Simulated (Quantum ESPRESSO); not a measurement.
**Angle-resolved view of bilayer T-TiS2**

Aim: the bands that angle-resolved photoemission would see on bilayer T-TiS2, and the vacuum level.

Method: DFT, PBE, plane waves, ultrasoft GBRV pseudopotentials, scalar-relativistic, in Quantum ESPRESSO 7.5.

This is a report of a sequence of runs, with most program output left out.

The database entry behind the starting cell is an old determination (1949), so it need not match the best structure at ambient conditions.

## Step 1: Set-up

The structure is trigonal, space group P-3m1 (No. 164). Conventional cell: a = 3.412 Å, b = 3.412 Å, c = 5.695 Å, α = 90.00°, β = 90.00°, γ = 120.00°. Ti has 6 S at 2.43 Å nearest. S has 3 Ti at 2.43 Å nearest. Farther neighbours and most contacts between anions are not listed.

## Step 2: The crystal that the slab is cut from: self-consistent run

The crystal itself, as given and without relaxation, is the reference for what the surface changes.

File scf.in:

```
&control
  calculation = 'scf'
  prefix = 'pes'
  outdir = './tmp'
  pseudo_dir = './pp'
  tprnfor = .true.
  tstress = .true.
/
&system
  ibrav = 0
  nat = 3
  ntyp = 2
  ecutwfc = 40.0
  ecutrho = 200.0
  occupations = 'smearing'
  nbnd = 24
  smearing = 'fd'
  degauss = 0.00147
/
&electrons
  conv_thr = 1.8e-08
  mixing_beta = 0.5
  electron_maxstep = 120
/
ATOMIC_SPECIES
Ti 47.8670 ti_pbe_v1.4.uspp.F.UPF
S 32.0600 s_pbe_v1.4.uspp.F.UPF
CELL_PARAMETERS angstrom
 3.412000000 0.000000000 0.000000000
 -1.706000000 2.954878678 0.000000000
 0.000000000 0.000000000 5.695000000
ATOMIC_POSITIONS crystal
Ti 0.000000000 0.000000000 0.000000000
S 0.666666667 0.333333333 0.750000000
S 0.333333333 0.666666667 0.250000000
K_POINTS automatic
12 12 6 0 0 0
```

The run is started by

```
> OMP_NUM_THREADS=1 mpirun -n 4 pw.x -nk 4 -in scf.in > scf.out
```

Elapsed: 14 s, on 4 MPI ranks of Intel Xeon Platinum 8259CL at 2.50GHz (Skylake/Cascade Lake), shared host; 56 s of CPU time.

This step gave:

```
free energy  : -2282.1044 eV
Fermi energy : 7.816 eV
pressure     : 0.409 GPa
```

The run ends at a pressure of 0.41 GPa, with forces up to 0.15 eV/Å.

## Step 3: The crystal that the slab is cut from: levels for the DOS

The levels for the density of states are solved on the fixed potential, without another SCF cycle.

nscf.in, as its differences from scf.in of step 2:

```diff
@@ -1,3 +1,3 @@
 &control
-  calculation = 'scf'
+  calculation = 'nscf'
   prefix = 'pes'
@@ -5,4 +5,3 @@
   pseudo_dir = './pp'
-  tprnfor = .true.
-  tstress = .true.
+  verbosity = 'high'
 /
@@ -23,2 +22,3 @@
   electron_maxstep = 120
+  diago_full_acc = .true.
 /
```

The run is started by

```
> OMP_NUM_THREADS=1 mpirun -n 4 pw.x -nk 4 -in nscf.in > nscf.out
```

The job ended after 13 s (4 MPI ranks).

This step gave:

| Property | Result |
| --- | --- |
| Fermi energy | 7.817 eV |

## Step 4: Projected DOS and spectra

projwfc.x splits the states by atom and shell, which the spectra need, since each shell has its own cross section.

File projwfc.in:

```
&projwfc
  prefix = 'pes'
  outdir = './tmp'
  filpdos = 'pes'
  ngauss = 0
  degauss = 0.00735
  DeltaE = 0.05
  Emin = -22.18
  Emax = 19.82
/
```

The run is started by

```
> OMP_NUM_THREADS=1 mpirun -n 4 projwfc.x -nk 4 -in projwfc.in > projwfc.out
```

The job ended after 1.8 s (4 MPI ranks; 6.7 s of CPU time).

Numbers from this step:

- zero of energy: Fermi level
- share of occupied states in no projected shell: 0.0116 of the occupied states in the window
- DOS at the Fermi level: 0.4627 states/eV/cell

Maxima picked by a test of local sharpness, so broad peaks and shoulders can be missing; peaks within 0.45 eV of a curve's cut are left out. Valence peaks, by row:

| photon energy (eV) | binding energy (eV) | height (% of the maximum within 13 eV) | main shell | its share (%) |
| --- | --- | --- | --- | --- |
| 21.2 | 4.297 | 51.56 | S 3p | 82.66 |
| 21.2 | 2.747 | 100 | S 3p | 67.38 |
| 21.2 | 1.497 | 56.76 | S 3p | 83.31 |
| 40.8 | 12.05 | 25.48 | S 3s | 79.46 |
| 40.8 | 4.297 | 32.08 | Ti 3d | 72.99 |
| 40.8 | 2.697 | 100 | Ti 3d | 87.22 |
| 1487 | 12.1 | 100 | S 3s | 98.27 |
| 1487 | 4.297 | 29.84 | S 3p | 78.17 |
| 1487 | 2.747 | 46.02 | S 3p | 80.14 |
| 1487 | 1.497 | 30.09 | S 3p | 86.03 |
| 5415 | 12.1 | 100 | S 3s | 98.6 |
| 5415 | 4.297 | 11.49 | S 3p | 50.32 |
| 5415 | 2.747 | 14.17 | S 3p | 64.51 |

Recipe: projected DOS times atomic cross section and asymmetry factor (linear light, 30° from the polarisation), occupied states only, Fermi edge at 77 K, a Lorentzian width of 0.1 eV growing by 0.08 eV per eV of binding energy, and a resolution of 0.2 eV. Curves are cut 10 eV under the photon energy, above any shell that the free atom's threshold puts out of reach, or at the lower edge of the window: 10.9 eV at 21.2 eV, 15.4 eV at 40.8 eV, 15.4 eV at 1486.7 eV and 15.4 eV at 5414.7 eV. Matrix elements of the solid and inelastic losses aren't modelled, nor non-dipole terms, which matter above 3 keV.

How the area divides among the shells (%):

| shell | 21.2 eV | 40.8 eV | 1486.7 eV | 5414.7 eV |
| --- | --- | --- | --- | --- |
| Ti 4s | 0.2 | 0.8 | 2.2 | 3.7 |
| Ti 3d | 22.4 | 66.0 | 2.4 | 0.3 |
| S 3s | 0.0 | 18.8 | 63.9 | 85.6 |
| S 3p | 77.4 | 14.3 | 31.3 | 10.3 |

Cross sections used, in Mb an electron:

| shell | 21.2 eV | 40.8 eV | 1486.7 eV | 5414.7 eV |
| --- | --- | --- | --- | --- |
| Ti 4s | 0.081 | 0.061 | 2.3e-4 | 1.3e-5 |
| Ti 3d | 2.5 | 2.0 | 9.2e-5 | 4.4e-7 |
| S 3s | - | 0.21 | 9.8e-4 | 4.3e-5 |
| S 3p | 1.1 | 0.14 | 2.5e-4 | 3.5e-6 |

The DOS rests on a finite mesh, so a small value at the Fermi level is uncertain. At the Fermi level the DOS is 0.46 states/eV a cell, and on the broadened curves S 3p holds 47 % of the total there.

## Step 5: Relaxation

System of this step: TiS2. The cell holds 6 atoms: 4 S and 2 Ti. Its edges and angles: a = 3.412 Å, b = 3.412 Å, c = 23.543 Å, α = 90.0°, β = 90.0°, γ = 120.0°. It derives from TiS2. How the cell was made: sheets cut from a layered crystal; 2 sheets. Regions: L1, 1 atom (1 S); L2, 1 atom (1 Ti); L3, 1 atom (1 S); rest, 3 atoms (2 S and 1 Ti). Vacuum lies along c.

Levels and vacuum steps follow bond lengths, so the atoms are relaxed first. A dispersion term is on, which sets the spacing of the sheets.

File relax.in:

```
&control
  calculation = 'vc-relax'
  prefix = 'pes'
  outdir = './tmp'
  pseudo_dir = './pp'
  tprnfor = .true.
  nstep = 45
  forc_conv_thr = 0.00117
/
&system
  ibrav = 0
  nat = 6
  ntyp = 2
  ecutwfc = 40.0
  ecutrho = 200.0
  occupations = 'smearing'
  nbnd = 32
  smearing = 'fd'
  degauss = 0.00147
  vdw_corr = 'dft-d3'
  dftd3_version = 4
/
&electrons
  conv_thr = 3.6e-08
  mixing_beta = 0.3
  electron_maxstep = 120
  mixing_mode = 'local-TF'
/
&ions
/
&cell
  cell_dofree = '2Dxy'
/
ATOMIC_SPECIES
S 32.0600 s_pbe_v1.4.uspp.F.UPF
Ti 47.8670 ti_pbe_v1.4.uspp.F.UPF
CELL_PARAMETERS angstrom
 3.412000000 0.000000000 0.000000000
 -1.706000000 2.954878678 0.000000000
 0.000000000 0.000000000 23.542500000
ATOMIC_POSITIONS crystal
S 0.333333333 0.666666667 0.681427206
Ti 0.000000000 0.000000000 0.620951471
S 0.666666667 0.333333333 0.560475735
S 0.333333333 0.666666667 0.439524265
Ti 0.000000000 0.000000000 0.379048529
S 0.666666667 0.333333333 0.318572794
K_POINTS automatic
6 6 1 0 0 0
```

The run is started by

```
> OMP_NUM_THREADS=1 mpirun -n 4 pw.x -nk 4 -in relax.in > relax.out
```

Run time: 3.9 min. Hardware: 4 MPI ranks; 15 min of CPU time.

Step by step:

| step | energy less that of the first step (eV) | largest force (eV/Å) | volume (Å³) |
| --- | --- | --- | --- |
| 1 | 0.0000 | 0.1218 | 237.36 |
| 2 | -0.0081 | 0.0555 | 236.34 |
| 3 | -0.0143 | 0.0367 | 235.23 |
| 4 | -0.0203 | 0.1162 | 233.56 |
| 5 | -0.0243 | 0.1798 | 231.43 |
| 6 | -0.0264 | 0.1662 | 230.35 |
| 7 | -0.0291 | 0.0869 | 229.22 |
| 8 | -0.0299 | 0.0213 | 229.22 |
| 9 | -0.0300 | 0.0135 | 229.44 |
| 10 | -0.0299 | 0.0140 | 229.44 |

| cell as run | before | after | change |
| --- | --- | --- | --- |
| a (Å) | 3.412 | 3.355 | -1.7 % |
| b (Å) | 3.412 | 3.355 | -1.7 % |

The atoms that moved most (Å, along periodic axes as changes of fractional coordinates times the final cell, across vacuum about the mean position):

| atom | dx | dy | dz | length |
| --- | --- | --- | --- | --- |
| S3 | 0.000 | 0.000 | -0.023 | 0.023 |
| S4 | 0.000 | 0.000 | 0.023 | 0.023 |
| Ti2 | 0.000 | 0.000 | -0.012 | 0.012 |
| Ti5 | 0.000 | 0.000 | 0.012 | 0.012 |
| S1 | 0.000 | 0.000 | 0.011 | 0.011 |
| S6 | 0.000 | 0.000 | -0.011 | 0.011 |

The relaxed structure:

```xyz
6
Lattice="3.3546 0.0000 0.0000 -1.6773 2.9052 0.0000 0.0000 0.0000 23.5425" Properties=species:S:1:pos:R:3
S     0.0000    1.9368   16.0536
Ti    0.0000    0.0000   14.6067
S     1.6773    0.9684   13.1724
S     0.0000    1.9368   10.3701
Ti    0.0000    0.0000    8.9358
S     1.6773    0.9684    7.4889
```

This step gave:

- free energy: -4566.0990 eV
- Fermi energy: 1.057 eV
- pressure: -0.04 GPa

The relaxation ends with a largest force of 0.014 eV/Å.

## Step 6: Self-consistent run

The self-consistent run comes first.

File scf.in:

```
&control
  calculation = 'scf'
  prefix = 'pes'
  outdir = './tmp'
  pseudo_dir = './pp'
  tprnfor = .true.
/
&system
  ibrav = 0
  nat = 6
  ntyp = 2
  ecutwfc = 40.0
  ecutrho = 200.0
  occupations = 'smearing'
  nbnd = 32
  smearing = 'fd'
  degauss = 0.00147
/
&electrons
  conv_thr = 3.6e-08
  mixing_beta = 0.3
  electron_maxstep = 120
  mixing_mode = 'local-TF'
/
ATOMIC_SPECIES
S 32.0600 s_pbe_v1.4.uspp.F.UPF
Ti 47.8670 ti_pbe_v1.4.uspp.F.UPF
CELL_PARAMETERS angstrom
 3.354603430 0.000000000 0.000000000
 -1.677301720 2.905171790 0.000000000
 0.000000000 0.000000000 23.542500000
ATOMIC_POSITIONS crystal
S 0.333333330 0.666666670 0.681897500
Ti 0.000000000 0.000000000 0.620438530
S 0.666666670 0.333333330 0.559514180
S 0.333333330 0.666666670 0.440485820
Ti 0.000000000 0.000000000 0.379561470
S 0.666666670 0.333333330 0.318102500
K_POINTS automatic
12 12 1 0 0 0
```

The run is started by

```
> OMP_NUM_THREADS=1 mpirun -n 4 pw.x -nk 4 -in scf.in > scf.out
```

The job ended after 47 s (4 MPI ranks).

Numbers from this step:

```yaml
free_energy: -4564.1926 eV
fermi_energy: 0.9895 eV
```

## Step 7: Planar potential and vacuum level

pp.x writes the bare plus Hartree potential and average.x takes its planar mean, whose flat part in the vacuum is the vacuum level.

File pp.in:

```
&inputpp
  prefix = 'pes'
  outdir = './tmp'
  filplot = 'v.dat'
  plot_num = 11
/
```

File average.in:

```
1
v.dat
1.0
400
3
3.779
```

The run is started by

```
> OMP_NUM_THREADS=1 pp.x -in pp.in > pp.out
> OMP_NUM_THREADS=1 average.x < average.in > average.out
```

Elapsed: 3.7 s, on 1 MPI rank.

This step gave:

| Quantity | Value |
| --- | --- |
| work function, upper face | 5.808 eV |
| work function, lower face | 5.808 eV |

From the Fermi level. Table of planar mean, electrostatic potential by z:

| z (Å) | planar mean, electrostatic potential (eV) |
| --- | --- |
| 0.0 | 5.81 |
| 0.5 | 5.81 |
| 1.0 | 5.81 |
| 1.5 | 5.81 |
| 2.0 | 5.81 |
| 2.5 | 5.81 |
| 3.0 | 5.81 |
| 3.5 | 5.81 |
| 4.0 | 5.81 |
| 4.5 | 5.80 |
| 5.0 | 5.79 |
| 5.5 | 5.72 |
| 6.0 | 5.40 |
| 6.5 | 3.79 |
| 7.0 | -3.45 |
| 7.5 | -11.6 |
| 8.0 | -6.65 |
| 8.5 | -9.36 |
| 9.0 | -14.8 |
| 9.5 | -7.38 |
| 10.0 | -8.83 |
| 10.5 | -10.7 |
| 11.0 | -0.522 |
| 11.5 | 4.20 |
| 12.0 | 4.34 |
| 12.5 | 0.220 |
| 13.0 | -10.2 |
| 13.5 | -9.43 |
| 14.0 | -6.82 |
| 14.5 | -14.5 |
| 15.0 | -10.1 |
| 15.5 | -6.18 |
| 16.0 | -11.6 |
| 16.5 | -4.47 |
| 17.0 | 3.51 |
| 17.5 | 5.34 |
| 18.0 | 5.71 |
| 18.5 | 5.79 |
| 19.0 | 5.80 |
| 19.5 | 5.81 |
| 20.0 | 5.81 |
| 20.5 | 5.81 |
| 21.0 | 5.81 |
| 21.5 | 5.81 |
| 22.0 | 5.81 |
| 22.5 | 5.81 |
| 23.0 | 5.81 |

## Step 8: Projected DOS and spectra

File projwfc.in:

```
&projwfc
  prefix = 'pes'
  outdir = './tmp'
  filpdos = 'pes'
  ngauss = 0
  degauss = 0.00882
  DeltaE = 0.05
  Emin = -29.01
  Emax = 12.99
/
```

The run is started by

```
> OMP_NUM_THREADS=1 mpirun -n 4 projwfc.x -in projwfc.in > projwfc.out
```

The job ended after 1.9 s (4 MPI ranks; 6.8 s of CPU time).

Numbers from this step:

```yaml
share_of_occupied_states_in_no_projected_shell: 0.0123 of the occupied states in the window
dos_at_the_fermi_level: 0.8486 states/eV/cell
```

The DOS has structure finer than the step of the table below, so its rows give means over 1 eV, whole bins alone (the curve runs from -15.6 to 2.63 eV). Peaks (eV: height): total -12.0: 11.2, -4.1: 6.62, -2.8: 12.3, 1.6: 11.3; S 3p -4.4: 5.22, -3.5: 3.39, -2.8: 8.42, -1.4: 5.15; Ti 3d -2.7: 3.9, 0.7: 4.39, 1.7: 9.47; S 3s -12.0: 10.3; Ti 4s -13.3: 0.409, -5.2: 0.288, -4.8: 0.333, 2.0: 0.121.

* holds the states left over by the projection beside any projected weight of its own. The DOS by E, zero at the Fermi level; means over each step; values in states/eV/cell:

| E (eV) | total | S 3p | Ti 3d | S 3s | Ti 4s | Ti 4p* |
| --- | --- | --- | --- | --- | --- | --- |
| -15 | 0 | 0 | 0 | 0 | 0 | 0 |
| -14 | 0.235 | 0.00382 | 9.3e-5 | 0.156 | 0.0744 | 3.5e-4 |
| -13 | 1.72 | 0.0551 | 0.0129 | 1.31 | 0.331 | 0.00908 |
| -12 | 6.04 | 0.101 | 0.257 | 5.49 | 0.146 | 0.0411 |
| -11 | 8.5e-4 | 1.1e-5 | 3.4e-5 | 8.0e-4 | 2.4e-6 | 6.4e-6 |
| -10 | 0 | 0 | 0 | 0 | 0 | 0 |
| -9 | 0 | 0 | 0 | 0 | 0 | 0 |
| -8 | 0 | 0 | 0 | 0 | 0 | 0 |
| -7 | 0 | 0 | 0 | 0 | 0 | 0 |
| -6 | 0.0106 | 0.00764 | 0.00133 | 9.2e-5 | 0.00147 | 1.0e-4 |
| -5 | 2.65 | 1.98 | 0.345 | 0.0561 | 0.225 | 0.0382 |
| -4 | 5.14 | 3.97 | 0.725 | 0.152 | 0.186 | 0.109 |
| -3 | 7.35 | 5.06 | 1.95 | 0.105 | 0.0758 | 0.148 |
| -2 | 5.28 | 4.16 | 0.867 | 0.102 | 0.0447 | 0.109 |
| -1 | 3.29 | 2.76 | 0.427 | 0.0310 | 0.00750 | 0.0632 |
| 0 | 1.49 | 0.420 | 0.967 | 0.0138 | 0.00866 | 0.0836 |
| 1 | 4.43 | 0.799 | 3.40 | 0.0199 | 0.0182 | 0.192 |
| 2 | 6.36 | 0.816 | 5.38 | 0.00984 | 0.0423 | 0.113 |

This run's widths, added to any smearing of the DOS itself: Gaussian 0.35 eV, Lorentzian 0.05 eV plus 0.08 an eV of depth. Intensity against binding energy, zero at the Fermi level; values in % of the maximum within 13 eV:

| binding energy (eV) | 21.2 eV | 150 eV | 1253.6 eV | 1486.7 eV | 9251.7 eV |
| --- | --- | --- | --- | --- | --- |
| -1.0 | 0.838 | 0.906 | 0.850 | 0.765 | 0.350 |
| -0.5 | 1.29 | 1.37 | 1.19 | 1.06 | 0.432 |
| 0.0 | 6.16 | 6.19 | 3.56 | 3.07 | 0.851 |
| 0.5 | 16.5 | 16.5 | 12.9 | 11.2 | 2.63 |
| 1.0 | 30.8 | 31.0 | 25.3 | 22.0 | 5.05 |
| 1.5 | 53.6 | 54.2 | 45.5 | 39.6 | 9.69 |
| 2.0 | 50.7 | 51.4 | 40.9 | 35.6 | 9.38 |
| 2.5 | 88.2 | 88.4 | 59.1 | 51.1 | 12.7 |
| 3.0 | 77.5 | 77.7 | 54.0 | 46.7 | 11.9 |
| 3.5 | 44.4 | 45.3 | 35.7 | 31.3 | 9.75 |
| 4.0 | 48.4 | 49.8 | 42.6 | 37.5 | 12.4 |
| 4.5 | 41.5 | 42.2 | 37.0 | 32.5 | 10.6 |
| 5.0 | 23.4 | 23.9 | 21.7 | 19.2 | 7.09 |
| 5.5 | 9.00 | 9.35 | 8.80 | 7.86 | 3.27 |
| 6.0 | 3.10 | 3.42 | 3.61 | 3.28 | 1.70 |
| 6.5 | 1.68 | 2.03 | 2.51 | 2.33 | 1.49 |
| 7.0 | 1.10 | 1.51 | 2.22 | 2.11 | 1.56 |
| 7.5 | 0.789 | 1.29 | 2.24 | 2.16 | 1.77 |
| 8.0 | 0.600 | 1.22 | 2.48 | 2.42 | 2.12 |
| 8.5 | 0.474 | 1.27 | 2.94 | 2.90 | 2.66 |
| 9.0 | 0.385 | 1.44 | 3.73 | 3.69 | 3.50 |
| 9.5 | 0.320 | 1.80 | 5.05 | 5.02 | 4.87 |
| 10.0 | 0.270 | 2.50 | 7.43 | 7.40 | 7.28 |
| 10.5 | 0.231 | 3.97 | 12.2 | 12.2 | 12.1 |
| 11.0 | - | 7.60 | 23.9 | 23.9 | 23.8 |
| 11.5 | - | 17.6 | 55.9 | 55.9 | 55.8 |
| 12.0 | - | 30.5 | 97.8 | 97.7 | 97.7 |
| 12.5 | - | 25.0 | 81.5 | 81.5 | 81.7 |
| 13.0 | - | 14.5 | 48.1 | 48.1 | 48.5 |
| 13.5 | - | 8.31 | 27.9 | 27.9 | 28.2 |
| 14.0 | - | 4.55 | 15.2 | 15.2 | 15.4 |
| 14.5 | - | 2.60 | 8.50 | 8.50 | 8.56 |
| 15.0 | - | 1.68 | 5.38 | 5.38 | 5.39 |
| 15.5 | - | 1.18 | 3.74 | 3.73 | 3.73 |

Maxima picked by a test of local sharpness, so broad peaks and shoulders can be missing; peaks within 0.45 eV of a curve's cut are left out. Valence peaks, by row:

| photon energy (eV) | binding energy (eV) | height (% of the maximum within 13 eV) | main shell | its share (%) |
| --- | --- | --- | --- | --- |
| 21.2 | 4.099 | 49.14 | S 3p | 69.68 |
| 21.2 | 2.699 | 100 | S 3p | 51.43 |
| 21.2 | 1.549 | 54.07 | S 3p | 73.38 |
| 150 | 12.1 | 31.11 | S 3s | 87.58 |
| 150 | 4.099 | 50.48 | S 3p | 68.19 |
| 150 | 2.699 | 100 | S 3p | 51.41 |
| 150 | 1.549 | 54.66 | S 3p | 72.8 |
| 1254 | 12.1 | 100 | S 3s | 97.77 |
| 1254 | 4.099 | 43.46 | S 3p | 79.78 |
| 1254 | 2.699 | 65.56 | S 3p | 79.66 |
| 1254 | 1.549 | 45.92 | S 3p | 87.59 |
| 1487 | 12.1 | 100 | S 3s | 97.96 |
| 1487 | 4.099 | 38.24 | S 3p | 78.57 |
| 1487 | 2.699 | 56.55 | S 3p | 80.05 |
| 1487 | 1.549 | 39.94 | S 3p | 87.27 |
| 9252 | 12.1 | 100 | S 3s | 98.46 |
| 9252 | 4.049 | 12.48 | S 3p | 45.57 |
| 9252 | 2.749 | 13.74 | S 3p | 63.05 |
| 9252 | 1.599 | 9.95 | S 3p | 66.57 |

The intensity has structure finer than the step of the table below, so its rows give means over 1 eV, whole bins alone (the curve runs from -15.6 to 1.43 eV). Peaks (eV: height): S K-beta -2.7: 99.9; S K-beta, E along x -2.7: 100; S K-beta, E along y -2.7: 100; S K-beta, E along z -2.9: 102; S L2,3 -12.1: 99.8.

Shapes are the site's partial DOS without matrix elements, which overweights lines from ligand s bands. Intensity against emission energy less the core level's binding energy, zero at the Fermi level; means over each step; values in % of the unpolarised maximum:

| emission energy less the core level's binding energy (eV) | S K-beta | S K-beta, E along x | S K-beta, E along y | S K-beta, E along z | S L2,3 | Ti L-alpha |
| --- | --- | --- | --- | --- | --- | --- |
| -15 | 0.521 | 0.505 | 0.505 | 0.553 | 5.30 | 0.398 |
| -14 | 0.815 | 0.772 | 0.772 | 0.901 | 15.2 | 0.809 |
| -13 | 1.41 | 1.32 | 1.32 | 1.60 | 48.2 | 2.59 |
| -12 | 1.71 | 1.55 | 1.55 | 2.03 | 85.7 | 5.57 |
| -11 | 1.31 | 1.24 | 1.24 | 1.46 | 26.1 | 2.17 |
| -10 | 1.35 | 1.34 | 1.34 | 1.35 | 7.40 | 0.897 |
| -9 | 1.76 | 1.79 | 1.79 | 1.70 | 3.43 | 0.727 |
| -8 | 2.64 | 2.73 | 2.73 | 2.48 | 2.00 | 0.866 |
| -7 | 4.71 | 4.93 | 4.93 | 4.25 | 1.35 | 1.37 |
| -6 | 12.1 | 13.1 | 13.1 | 10.1 | 1.14 | 3.58 |
| -5 | 41.4 | 44.5 | 44.5 | 35.2 | 2.34 | 16.5 |
| -4 | 70.1 | 72.2 | 72.2 | 65.9 | 4.36 | 33.2 |
| -3 | 88.7 | 86.3 | 86.3 | 93.8 | 3.62 | 72.0 |
| -2 | 85.2 | 81.5 | 81.5 | 92.7 | 3.27 | 47.4 |
| -1 | 55.5 | 51.5 | 51.5 | 63.4 | 1.35 | 21.8 |
| 0 | 15.7 | 15.0 | 15.0 | 16.9 | 0.382 | 7.67 |

Sums over each group's atoms; left-over states aren't shared out by site. Site centres, by row:

| group | element | shell | occupied states | centre of occupied part (eV) | centre up to the window's top (eV) |
| --- | --- | --- | --- | --- | --- |
| layer 1 | S | 3s | 1.854 | -11.66 | -11.6 |
| layer 1 | S | 3p | 4.573 | -2.865 | -2.471 |
| layer 2 | Ti | 4s | 0.5462 | -8.523 | -7.933 |
| layer 2 | Ti | 3d | 2.35 | -3.348 | -0.1532 |
| layer 3 | S | 3s | 1.85 | -11.77 | -11.68 |
| layer 3 | S | 3p | 4.574 | -3.029 | -2.646 |
| other layers | S | 3s | 3.704 | -11.71 | -11.64 |
| other layers | S | 3p | 9.147 | -2.947 | -2.558 |
| other layers | Ti | 4s | 0.5462 | -8.523 | -7.933 |
| other layers | Ti | 3d | 2.35 | -3.348 | -0.1532 |

Recipe: projected DOS times atomic cross section and asymmetry factor (linear light, 54.7° from the polarisation), occupied states only, Fermi edge at 300 K, a Lorentzian width of 0.05 eV growing by 0.08 eV per eV of binding energy, and a resolution of 0.35 eV. Each atom is damped by exp[−depth/(λ cos θ)], θ = 0° from the normal, λ from the universal curve. Curves are cut 10 eV under the photon energy, above any shell that the free atom's threshold puts out of reach, or at the lower edge of the window: 10.9 eV at 21.2 eV, 15.6 eV at 150 eV, 15.6 eV at 1253.6 eV, 15.6 eV at 1486.7 eV and 15.6 eV at 9251.7 eV. A star in tables and legends marks shells that hold the states left over by the projection (1.2 % of the filled ones), a stand-in for orbitals that the files don't project on. Matrix elements of the solid and inelastic losses aren't modelled, nor non-dipole terms, which matter above 3 keV.

How the area divides among the shells (%):

| shell | 21.2 eV | 150 eV | 1253.6 eV | 1486.7 eV | 9251.7 eV |
| --- | --- | --- | --- | --- | --- |
| S 3s | 0.0 | 19.1 | 53.7 | 57.3 | 85.1 |
| S 3p | 63.6 | 50.7 | 40.1 | 37.1 | 10.5 |
| Ti 4s | 0.1 | 0.5 | 1.8 | 1.9 | 4.1 |
| Ti 3d | 36.2 | 29.5 | 4.2 | 3.4 | 0.2 |

Cross sections used, in Mb an electron:

| shell | 21.2 eV | 150 eV | 1253.6 eV | 1486.7 eV | 9251.7 eV |
| --- | --- | --- | --- | --- | --- |
| S 3s | - | 0.067 | 0.0014 | 9.8e-4 | 1.0e-5 |
| S 3p | 1.1 | 0.071 | 4.3e-4 | 2.5e-4 | 5.0e-7 |
| Ti 4s | 0.081 | 0.013 | 3.2e-4 | 2.3e-4 | 3.3e-6 |
| Ti 3d | 2.5 | 0.16 | 1.7e-4 | 9.2e-5 | 4.2e-8 |

The DOS rests on a finite mesh, so a small value at the Fermi level is uncertain. At the Fermi level the DOS is 0.85 states/eV a cell, and on the broadened curves Ti 3d holds 68 % of the total there.

(Part 1 of 2 ends here.)

[Logs are printed without paths, hosts, clocks, repeated set-up lines and the standing remarks that a program may print on its own settings, such as how far it seeks lower states.]

[Hosts, paths, dates, database ids (printed as entryN), source tags and the programs' standing remarks are cut or masked in the printed files.]

[Maps of the electrostatic potential energy from the unnamed code leave out the sawtooth potential of an applied field or a dipole correction, so their vacuum need not be flat; work functions include it.]
